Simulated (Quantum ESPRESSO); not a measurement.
Entries from a set of simulations; values are calculated unless marked as measured.

```
NiSn: parallel and opposed starts
1.0
     4.04800    0.00000    0.00000
    -2.02400    3.50567    0.00000
     0.00000    0.00000    5.12300
Ni Sn
2 2
Direct
  0.00000 0.00000 0.00000
  0.00000 0.00000 0.50000
  0.33333 0.66667 0.25000
  0.66667 0.33333 0.75000
# method: PBEsol; plane waves with GBRV 1.5 PBEsol potentials, no spin-orbit coupling (and 2 further levels or steps)
# program: Quantum ESPRESSO 7.5
# settings of one run: GBRV 1.5 PBEsol, potential files Sn: sn_pbesol_v1.4.uspp.F.UPF, Ni: ni_pbesol_v1.4.uspp.F.UPF, cutoff 544.23 eV, 8×8×8 k-mesh, 59 bands, fermi-dirac occupations, smearing width 0.05 eV, collinear spin, SCF threshold 8.00e-9, mesh matched on, starting moments 1 1 0 0 μB
# cost: 8 runs, 19 min in all on 4 MPI ranks of Intel Xeon Platinum 8488C (Sapphire Rapids), shared host (the runs of this entry)
# lowest state found: non-magnetic (from ferro ++, antiferro q=(0,1/2,0) +--+, antiferro +-, antiferro q=(0,1/2,1/2) +-+- and no spin polarisation)
# largest site moment: 0 μB
```

[Logs and program files are shortened in this print: banners, set-up blocks, solver, clock and traceback lines can be left out without a mark of their own.]

[Logs are printed without paths, hosts, clocks, repeated set-up lines and the standing remarks that a program may print on its own settings, such as how far it seeks lower states.]

[Hosts, paths, dates, database ids (printed as entryN), source tags and the programs' standing remarks are cut or masked in the printed files.]

[Where a cell is said to come from a database of computed structures, the database is the Materials Project.]
